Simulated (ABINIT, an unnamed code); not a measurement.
# Lattice dynamics of Gd (Gadolinium) in two programs, part 3 of 4

Aim: the phonon dispersion of Gd (Gadolinium), checked by a second program.

ABINIT 10.8.3; DFT PBE, scalar-relativistic, plane waves, PseudoDojo norm-conserving, 4f in core pseudopotentials.

So far. Step 4 (Self-consistent run for the response): The cell stands at -0.22 GPa: the relaxation ran with a smoothed and higher cutoff, and the difference is a stress of the finite basis. Step 5 (Zone-centre response): The acoustic modes at Γ come out as far as 2.9 cm⁻¹ from zero, where they should vanish, a small numerical error. The relaxed cell has a = 3.636, c = 5.734 Å (conventional setting).

## 7. Interpolated phonon bands

anaddb transforms the dynamical matrices to force constants and back along the path; points of the mesh come back as solved, but for the sum rule and, in polar crystals, the LO-TO term at Γ; the rest is interpolation.

anaddb.abi reads:

```
ddb_filepath "all_DDB"
output_file "anaddb.abo"
outdata_prefix "anaddb"
ifcflag 1
ngqpt 3 3 2
nqshft 1
q1shft 0.0 0.0 0.0
asr 1
chneut 0
dipdip 0
dipquad 0
quadquad 0
enunit 0
eivec 0
nph1l 93
qph1l 
    0.0 0.0 0.0 1.0
    0.05 0.0 0.0 1.0
    0.1 0.0 0.0 1.0
    0.15 0.0 0.0 1.0
    0.2 0.0 0.0 1.0
    0.25 0.0 0.0 1.0
    0.3 0.0 0.0 1.0
    0.35 0.0 0.0 1.0
    0.4 0.0 0.0 1.0
    0.45 0.0 0.0 1.0
    0.5 0.0 0.0 1.0
    0.48333333 0.03333333 0.0 1.0
    0.46666667 0.06666667 0.0 1.0
    0.45 0.1 0.0 1.0
    0.43333333 0.13333333 0.0 1.0
    0.41666667 0.16666667 0.0 1.0
    0.4 0.2 0.0 1.0
    0.38333333 0.23333333 0.0 1.0
    0.36666667 0.26666667 0.0 1.0
    0.35 0.3 0.0 1.0
    0.33333333 0.33333333 0.0 1.0
    0.3 0.3 0.0 1.0
    0.26666667 0.26666667 0.0 1.0
    0.23333333 0.23333333 0.0 1.0
    0.2 0.2 0.0 1.0
    0.16666667 0.16666667 0.0 1.0
    0.13333333 0.13333333 0.0 1.0
    0.1 0.1 0.0 1.0
    0.06666667 0.06666667 0.0 1.0
    0.03333333 0.03333333 0.0 1.0
    0.0 0.0 0.0 1.0
    0.0 0.0 0.05 1.0
    0.0 0.0 0.1 1.0
    0.0 0.0 0.15 1.0
    0.0 0.0 0.2 1.0
    0.0 0.0 0.25 1.0
    0.0 0.0 0.3 1.0
    0.0 0.0 0.35 1.0
    0.0 0.0 0.4 1.0
    0.0 0.0 0.45 1.0
    0.0 0.0 0.5 1.0
    0.05 0.0 0.5 1.0
    0.1 0.0 0.5 1.0
    0.15 0.0 0.5 1.0
    0.2 0.0 0.5 1.0
    0.25 0.0 0.5 1.0
    0.3 0.0 0.5 1.0
    0.35 0.0 0.5 1.0
    0.4 0.0 0.5 1.0
    0.45 0.0 0.5 1.0
    0.5 0.0 0.5 1.0
    0.48333333 0.03333333 0.5 1.0
    0.46666667 0.06666667 0.5 1.0
    0.45 0.1 0.5 1.0
    0.43333333 0.13333333 0.5 1.0
    0.41666667 0.16666667 0.5 1.0
    0.4 0.2 0.5 1.0
    0.38333333 0.23333333 0.5 1.0
    0.36666667 0.26666667 0.5 1.0
    0.35 0.3 0.5 1.0
    0.33333333 0.33333333 0.5 1.0
    0.3 0.3 0.5 1.0
    0.26666667 0.26666667 0.5 1.0
    0.23333333 0.23333333 0.5 1.0
    0.2 0.2 0.5 1.0
    0.16666667 0.16666667 0.5 1.0
    0.13333333 0.13333333 0.5 1.0
    0.1 0.1 0.5 1.0
    0.06666667 0.06666667 0.5 1.0
    0.03333333 0.03333333 0.5 1.0
    0.0 0.0 0.5 1.0
    0.5 0.0 0.5 1.0
    0.5 0.0 0.45 1.0
    0.5 0.0 0.4 1.0
    0.5 0.0 0.35 1.0
    0.5 0.0 0.3 1.0
    0.5 0.0 0.25 1.0
    0.5 0.0 0.2 1.0
    0.5 0.0 0.15 1.0
    0.5 0.0 0.1 1.0
    0.5 0.0 0.05 1.0
    0.5 0.0 0.0 1.0
    0.33333333 0.33333333 0.5 1.0
    0.33333333 0.33333333 0.45 1.0
    0.33333333 0.33333333 0.4 1.0
    0.33333333 0.33333333 0.35 1.0
    0.33333333 0.33333333 0.3 1.0
    0.33333333 0.33333333 0.25 1.0
    0.33333333 0.33333333 0.2 1.0
    0.33333333 0.33333333 0.15 1.0
    0.33333333 0.33333333 0.1 1.0
    0.33333333 0.33333333 0.05 1.0
    0.33333333 0.33333333 0.0 1.0
```

mrgddb.in reads:

```
all_DDB
merged
6
dfpt_gammao_DDB
dfpt_qo_DS1_DDB
dfpt_qo_DS2_DDB
dfpt_qo_DS3_DDB
dfpt_qo_DS4_DDB
dfpt_qo_DS5_DDB
```

Launch:

```console
mrgddb < mrgddb.in > mrgddb.log
OMP_NUM_THREADS=1 anaddb anaddb.abi > anaddb.log
```

anaddb.abo, the main output file:

```text
[banners, grids, parts of the stress and lines that vanish by symmetry left out]
-outvars_anaddb: echo values of input variables ----------------------

 Flags :
[...]
Phonon wavevector (reduced coordinates) :  0.00000  0.00000  0.00000
 Phonon energies in Hartree :
[...]
Phonon frequencies in cm-1    :
-  0.000000E+00  0.000000E+00  0.000000E+00  5.811402E+01  5.811402E+01
-  9.867452E+01
[...]
Phonon wavevector (reduced coordinates) :  0.05000  0.00000  0.00000
 Phonon energies in Hartree :
[...]
Phonon frequencies in cm-1    :
-  8.565611E+00  9.003918E+00  1.467809E+01  5.903335E+01  5.945012E+01
-  9.867911E+01
[...]
Phonon wavevector (reduced coordinates) :  0.10000  0.00000  0.00000
 Phonon energies in Hartree :
[...]
Phonon frequencies in cm-1    :
-  1.699869E+01  1.764500E+01  2.903396E+01  6.166430E+01  6.314983E+01
-  9.867895E+01
[...]
Phonon wavevector (reduced coordinates) :  0.15000  0.00000  0.00000
 Phonon energies in Hartree :
[...]
Phonon frequencies in cm-1    :
-  2.514910E+01  2.561841E+01  4.274361E+01  6.565657E+01  6.846692E+01
-  9.863949E+01
[...]
Phonon wavevector (reduced coordinates) :  0.20000  0.00000  0.00000
 Phonon energies in Hartree :
[...]
Phonon frequencies in cm-1    :
-  3.271479E+01  3.283916E+01  5.548323E+01  7.051239E+01  7.455293E+01
-  9.852343E+01
[...]
Phonon wavevector (reduced coordinates) :  0.25000  0.00000  0.00000
 Phonon energies in Hartree :
[...]
Phonon frequencies in cm-1    :
-  3.881883E+01  3.986508E+01  6.693648E+01  7.567816E+01  8.067256E+01
-  9.831077E+01
  Phonon wavevector (reduced coordinates) :  0.30000  0.00000  0.00000
 Phonon energies in Hartree :
[...]
Phonon frequencies in cm-1    :
-  4.387517E+01  4.600871E+01  7.680732E+01  8.062807E+01  8.626248E+01
-  9.801217E+01
  Phonon wavevector (reduced coordinates) :  0.35000  0.00000  0.00000
 Phonon energies in Hartree :
[...]
Phonon frequencies in cm-1    :
-  4.785148E+01  5.105539E+01  8.483741E+01  8.491948E+01  9.091197E+01
-  9.767080E+01
  Phonon wavevector (reduced coordinates) :  0.40000  0.00000  0.00000
 Phonon energies in Hartree :
[...]
Phonon frequencies in cm-1    :
-  5.071954E+01  5.481362E+01  8.821490E+01  9.082903E+01  9.432032E+01
-  9.735215E+01
  Phonon wavevector (reduced coordinates) :  0.45000  0.00000  0.00000
 Phonon energies in Hartree :
[...]
Phonon frequencies in cm-1    :
-  5.245320E+01  5.713277E+01  9.028193E+01  9.467472E+01  9.624989E+01
-  9.712556E+01
  Phonon wavevector (reduced coordinates) :  0.50000  0.00000  0.00000
 Phonon energies in Hartree :
[...]
Phonon frequencies in cm-1    :
-  5.303341E+01  5.791681E+01  9.098565E+01  9.627211E+01  9.659995E+01
-  9.704353E+01
  Phonon wavevector (reduced coordinates) :  0.48333  0.03333  0.00000
 Phonon energies in Hartree :
[...]
Phonon frequencies in cm-1    :
-  5.344565E+01  5.802606E+01  9.040603E+01  9.614405E+01  9.670668E+01
-  9.691263E+01
  Phonon wavevector (reduced coordinates) :  0.46667  0.06667  0.00000
 Phonon energies in Hartree :
[...]
Phonon frequencies in cm-1    :
-  5.464301E+01  5.836414E+01  8.895896E+01  9.570913E+01  9.576891E+01
-  9.757910E+01
  Phonon wavevector (reduced coordinates) :  0.45000  0.10000  0.00000
 Phonon energies in Hartree :
[...]
Phonon frequencies in cm-1    :
-  5.651587E+01  5.895985E+01  8.703936E+01  9.408941E+01  9.517348E+01
-  9.826352E+01
[...]
Phonon wavevector (reduced coordinates) :  0.10000  0.00000  0.50000
 Phonon energies in Hartree :
[...]
Phonon frequencies in cm-1    :
-  4.687613E+01  4.687613E+01  4.946369E+01  4.946369E+01  8.117782E+01
-  8.117782E+01
  Phonon wavevector (reduced coordinates) :  0.15000  0.00000  0.50000
 Phonon energies in Hartree :
[...]
Phonon frequencies in cm-1    :
-  5.061790E+01  5.061790E+01  5.484486E+01  5.484486E+01  8.245283E+01
-  8.245283E+01
  Phonon wavevector (reduced coordinates) :  0.20000  0.00000  0.50000
 Phonon energies in Hartree :
[...]
Phonon frequencies in cm-1    :
-  5.497132E+01  5.497132E+01  5.944213E+01  5.944213E+01  8.510719E+01
-  8.510719E+01
  Phonon wavevector (reduced coordinates) :  0.25000  0.00000  0.50000
 Phonon energies in Hartree :
[...]
Phonon frequencies in cm-1    :
-  5.942557E+01  5.942557E+01  6.220468E+01  6.220468E+01  8.934551E+01
-  8.934551E+01
  Phonon wavevector (reduced coordinates) :  0.30000  0.00000  0.50000
 Phonon energies in Hartree :
[...]
Phonon frequencies in cm-1    :
-  6.331018E+01  6.331018E+01  6.356848E+01  6.356848E+01  9.444209E+01
-  9.444209E+01
  Phonon wavevector (reduced coordinates) :  0.35000  0.00000  0.50000
 Phonon energies in Hartree :
[...]
Phonon frequencies in cm-1    :
-  6.347306E+01  6.347306E+01  6.708670E+01  6.708670E+01  9.934198E+01
-  9.934198E+01
[...]
Phonon wavevector (reduced coordinates) :  0.33333  0.33333  0.05000
 Phonon energies in Hartree :
[...]
Phonon frequencies in cm-1    :
-  6.889578E+01  6.889578E+01  7.732390E+01  7.732390E+01  9.034029E+01
-  9.994544E+01
  Phonon wavevector (reduced coordinates) :  0.33333  0.33333  0.00000
 Phonon energies in Hartree :
[...]
Phonon frequencies in cm-1    :
-  7.291575E+01  7.291575E+01  7.338608E+01  7.338608E+01  9.028286E+01
-  1.000075E+02
-
```

This step gave:

```yaml
lowest_frequency_on_the_path: 0 cm⁻¹
```

Anaddb. Phonon branches along the path, in cm⁻¹:

```tsv
point	branch 1	branch 2	branch 3	branch 4	branch 5	branch 6
Γ	0	0	0	58	58	99
halfway	39	40	67	76	81	98
M	53	58	91	96	97	97
halfway	61	62	83	89	94	99
K	73	73	73	73	90	100
halfway	45	54	62	83	85	97
Γ	0	0	0	58	58	99
halfway	24	24	47	55	55	96
A	43	43	43	43	81	81
halfway	59	59	62	62	89	89
L	63	63	72	72	107	107
halfway	50	50	85	85	104	104
H	43	43	95	95	99	99
halfway	54	54	72	72	92	92
A	43	43	43	43	81	81
jump to L	63	63	72	72	107	107
halfway	56	59	81	85	101	106
M	53	58	91	96	97	97
jump to H	43	43	95	95	99	99
halfway	53	53	92	92	92	98
K	73	73	73	73	90	100
```

The phonon branches as a text plot (rows in cm⁻¹):

```
    105 |                                *****           ***
    100 |****     ******  ******        *     ****        **   **
     96 |    ******     **      *      *       *  *         ***
     92 |     ************       *            * *  *        *****
     87 |    ***  **   * *        *   *      *   *  *     **   *
     83 |    **                    ***      *        ******
     78 |    *     ** *   *                       *             *
     74 |   *        ***          *       **       *     *
     69 |  **       * ***  *            **                      *
     65 | **       *  *  *  *    *     ****         *    *
     60 |**       *    * *   **       *    *         *    *    *
     56 |   *  ***      * *    **    *             **    ****
     51 |     ****       *       *  **      *     *  **     * *
     47 |    **            *    * ***        *   *    **     *
     42 |  * *            *        *          ***       *
     38 |                 *       *
     34 |   *              **    *
     29 | *                *
     25 |  *                *   *
     20 |                   *  *
     16 |**                  *
     11 |*                   * *
      7 |*
      2 |                     *
         Γ      M    K        Γ   A       L    H       A|L M|H  K
```

All branches are real along the path.

## 8. Density of states

Sums over the zone need many more wavevectors than were solved, so the interpolation is sampled on a dense mesh.

anaddb.abi reads:

```
ddb_filepath "all_DDB"
output_file "anaddb.abo"
outdata_prefix "anaddb"
ifcflag 1
ngqpt 3 3 2
nqshft 1
q1shft 0.0 0.0 0.0
asr 1
chneut 0
dipdip 0
dipquad 0
quadquad 0
prtdos 2
ng2qpt 14 14 8
dosdeltae 4.5563e-06
ntemper 11
temperinc 100.0
tempermin 0.0
```

Launch:

```console
OMP_NUM_THREADS=1 anaddb anaddb.abi > anaddb.log
```

anaddb.abo, the main output file:

```text
-outvars_anaddb: echo values of input variables ----------------------

 Flags :
     ifcflag         1
 Miscellaneous information :
         asr         1
      chneut         0
 Interatomic Force Constants Inputs :
      dipdip         0
     dipquad         0
    quadquad         0
      ifcana         0
      ifcout         0
 Description of grid 1 :
        brav         1
       ngqpt         3         3         2
      nqshft         1
      q1shft
                     0.00000000E+00  0.00000000E+00  0.00000000E+00
 Phonon DOS information :
   dosdeltae  4.55630000E-06
    dossmear  4.55633525E-06
 Description of grid 2 (Fourier interp. or BZ sampling):
      ng2qpt        14        14         8
      ngrids         4
      q2shft         0.00000000E+00  0.00000000E+00  0.00000000E+00

================================================================================

 read the DDB information and perform some checks

  ==== Info on the Cryst% object ====
 Real(R)+Recip(G) space primitive vectors, cartesian coordinates (Bohr,Bohr^-1):
 R(1)=  6.8710727  0.0000000  0.0000000  G(1)=  0.1455377  0.0840262  0.0000000
 R(2)= -3.4355364  5.9505235  0.0000000  G(2)=  0.0000000  0.1680524  0.0000000
 R(3)=  0.0000000  0.0000000 10.8352644  G(3)=  0.0000000  0.0000000  0.0922912
 Unit cell volume ucvol=  4.4301582E+02 bohr^3
 Angles (23,13,12)=  9.00000000E+01  9.00000000E+01  1.20000000E+02 degrees
 Time-reversal symmetry is present
 Reduced atomic positions [iatom, xred, symbol]:
    1)    0.3333333  0.6666667  0.2500000  Gd
    2)    0.6666667  0.3333333  0.7500000  Gd

 DDB file with 6 blocks has been read.

================================================================================

 Calculation of the interatomic forces

       Homogeneous q point set in the B.Z.
 Grid q points  :       18
  1)   0.00000000E+00  0.00000000E+00  0.00000000E+00
  2)   3.33333333E-01  0.00000000E+00  0.00000000E+00
  3)  -3.33333333E-01  0.00000000E+00  0.00000000E+00
  4)   0.00000000E+00  3.33333333E-01  0.00000000E+00
  5)   3.33333333E-01  3.33333333E-01  0.00000000E+00
  6)  -3.33333333E-01  3.33333333E-01  0.00000000E+00
  7)   0.00000000E+00 -3.33333333E-01  0.00000000E+00
  8)   3.33333333E-01 -3.33333333E-01  0.00000000E+00
  9)  -3.33333333E-01 -3.33333333E-01  0.00000000E+00
 10)   0.00000000E+00  0.00000000E+00  5.00000000E-01
 11)   3.33333333E-01  0.00000000E+00  5.00000000E-01
 12)  -3.33333333E-01  0.00000000E+00  5.00000000E-01
 13)   0.00000000E+00  3.33333333E-01  5.00000000E-01
 14)   3.33333333E-01  3.33333333E-01  5.00000000E-01
 15)  -3.33333333E-01  3.33333333E-01  5.00000000E-01
 16)   0.00000000E+00 -3.33333333E-01  5.00000000E-01
 17)   3.33333333E-01 -3.33333333E-01  5.00000000E-01
 18)  -3.33333333E-01 -3.33333333E-01  5.00000000E-01

 The interatomic forces have been obtained

================================================================================

 Calculation of phonon density of states

 Average speed of sound partial sums:     0.9003410225E-03 (at units)
-                                   =           1.9697 [km/s]

 Debye frequency from partial sums:     0.4603459038E-03 (Ha)
-                                 =     0.3028930541E+01 (THz)
-Debye temperature from partial sums:     0.1453657392E+03 (K)

 Average speed of sound:     0.9160069961E-03 (at units)
-                      =           2.0039 [km/s]

 Debye frequency from DOS:     0.4683559429E-03 (Ha)
-                        =     0.3081634067E+01 (THz)
-Debye temperature from DOS:     0.1478951095E+03 (K)

-
```

Read from the output:

| Quantity | Value |
| --- | --- |
| share of modes beyond 3i cm⁻¹ on the dense interpolated mesh | 0 |
| zero-point energy per atom | 13.69 meV |
| heat capacity at 300 K | 24.67 J/(mol atoms K) |
| vibrational entropy at 300 K | 52.15 J/(mol atoms K) |

The phonon density of states has structure finer than the step of the table below, so its rows give means over 5 cm⁻¹, whole bins alone (the curve runs from -30 to 130 cm⁻¹). Peaks (cm⁻¹: height): 48.0: 0.114, 98.0: 0.260.

Tetrahedra. Table of phonon density of states by wavenumber; means over each step:

wavenumber (cm⁻¹), phonon density of states (1/cm⁻¹/cell) and a bar:
```
        0      0.000 
        5      0.000 
       10      0.001 
       15      0.002 
       20      0.003 #
       25      0.006 #
       30      0.010 ##
       35      0.015 ###
       40      0.024 #####
       45      0.063 #############
       50      0.104 ######################
       55      0.098 ####################
       60      0.089 ##################
       65      0.073 ###############
       70      0.068 ##############
       75      0.089 ###################
       80      0.085 ##################
       85      0.088 ##################
       90      0.091 ###################
       95      0.114 ########################
      100      0.144 ##############################
      105      0.038 ########
      110      0.000
```

Harmonic thermodynamic functions per atom, summed over the density of states scaled to three modes an atom; melting is ignored. Thermodynamic functions:

```tsv
T (K)	F_vib (meV/atom)	S (J/mol-atom/K)	C_V (J/mol-atom/K)
0	13.69	0	0
50	11.61	11.7	17.28
100	1.63	25.82	22.61
200	-34.5	42.21	24.33
300	-83.74	52.15	24.67
400	-141.7	59.27	24.79
500	-206.1	64.81	24.84
600	-275.6	69.34	24.87
700	-349.6	73.17	24.89
800	-427.1	76.5	24.9
900	-508	79.43	24.91
1000	-591.7	82.06	24.92
```

At 300 K the heat capacity has reached 99 % of the Dulong-Petit value.

[end of part 3 of 4]

[Host names and launcher messages were left out of these logs when they were recorded.]

[Logs are printed without paths, hosts, clocks, repeated set-up lines and the standing remarks that a program may print on its own settings, such as how far it seeks lower states.]

[Hosts, paths, dates, database ids (printed as entryN), source tags and the programs' standing remarks are cut or masked in the printed files.]
